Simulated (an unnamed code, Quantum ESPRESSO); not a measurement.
## Sn1-xHfxS2 sheet: cell size against composition

Does the cell follow a straight line between the end members?

Calculated with Quantum ESPRESSO 7.5, PBEsol, GBRV 1.5 ultrasoft potentials, cutoff 680 eV, Fermi–Dirac smearing 0.02 eV, k-mesh 5×5×2, no spin polarisation, no spin-orbit coupling.

Each composition is one ordered cell of the monolayer structure with 4 sites to fill (x is the share of Hf on the Sn sites), chosen so that its near-neighbour pairs are as close to random as the cell allows, with the vacuum held and the sheet relaxed in its plane. The cell at x = 0.5: a = 7.2700 Å, b = 7.2110 Å, c = 17.8985 Å, α = 90.00°, β = 90.00°, γ = 119.73°.

```csv
atom,x,y,z
Hf,0.0000,0.0000,0.5000
Hf,0.0000,0.5000,0.5000
Sn,0.5000,0.0000,0.5000
Sn,0.5000,0.5000,0.5000
S,0.3353,0.1677,0.4181
S,0.1577,0.3289,0.5818
S,0.3353,0.6677,0.4181
S,0.1577,0.8289,0.5818
S,0.8423,0.1711,0.4182
S,0.6647,0.3323,0.5819
S,0.8423,0.6711,0.4182
S,0.6647,0.8323,0.5819
```

```csv
x,formula,space group,√(area of the cell) (Å)
0,SnS2,P-3m1,6.7452
0.5,HfSnS4,P2/m,6.7470
0.75,Hf3SnS8,P-3m1,6.7240
1,HfS2,P-3m1,6.6929
```

**Question.** Fit the trend and give the value at x = 0.25, a row left out above.

The law is y = (1 − x) y0 + x y1 − b x(1 − x). With w = x(1 − x) and δ the distance of each inner row from the straight line, b = −Σδw/Σw².

```
   x       w       δ
 0.5  0.2500  0.0280
0.75  0.1875  0.0180
```

Σδw = 0.01037 and Σw² = 0.09766, so b = −0.1062 Å. At x = 0.25 the law gives 6.7520 Å. The run itself gives 6.7443 Å, so the estimate misses by 0.0077 Å, more than the largest misfit of the fitted rows (0.0019 Å).

At x = 0.5 the bowing term is 0.39 % of the value there, against 0.8 % between the ends, so the straight line needs the correction.

One small ordered cell stands for each composition, so a random alloy may differ.

The same fit over all rows at other levels or in other programs gives b = −0.1092 Å with PBEsol (unnamed code).

Measured cost of this study's runs, whether or not they are used above, on shared hosts:

| program | run | level | formula | atoms | k-mesh | cutoff | hardware | wall time |
| --- | --- | --- | --- | --- | --- | --- | --- | --- |
| unnamed code | cell relaxation and bands | PBEsol | SnS2 | 12 | 5×5×2 | 600 eV | 4 threads of Arm Neoverse V1 | 2.9 min |
| unnamed code | cell relaxation and bands | PBEsol | HfSn3S8 | 12 | 5×5×2 | 600 eV | 4 threads of Arm Neoverse V1 | 3.3 min |
| unnamed code | cell relaxation and bands | PBEsol | HfSnS4 | 12 | 5×5×2 | 600 eV | 4 threads of Arm Neoverse V2 | 4.7 min |
| unnamed code | cell relaxation | PBEsol | Hf3SnS8 | 12 | 5×5×2 | 600 eV | 4 threads of Arm Neoverse N1 | 5.1 min |
| unnamed code | cell relaxation and bands | PBEsol | HfS2 | 12 | 5×5×2 | 600 eV | 4 threads of Arm Neoverse V1 | 3.5 min |
| unnamed code | cell relaxation | PBE-D3(BJ) | HfS2 | 3 | 9×9×5 | 600 eV | 4 threads of Arm Neoverse V1 | 9.8 s |
| unnamed code | cell relaxation | PBE-D3(BJ) | SnS2 | 3 | 9×9×5 | 600 eV | 4 threads of Arm Neoverse V1 | 9.5 s |

[Logs are printed without paths, hosts, clocks, repeated set-up lines and the standing remarks that a program may print on its own settings, such as how far it seeks lower states.]
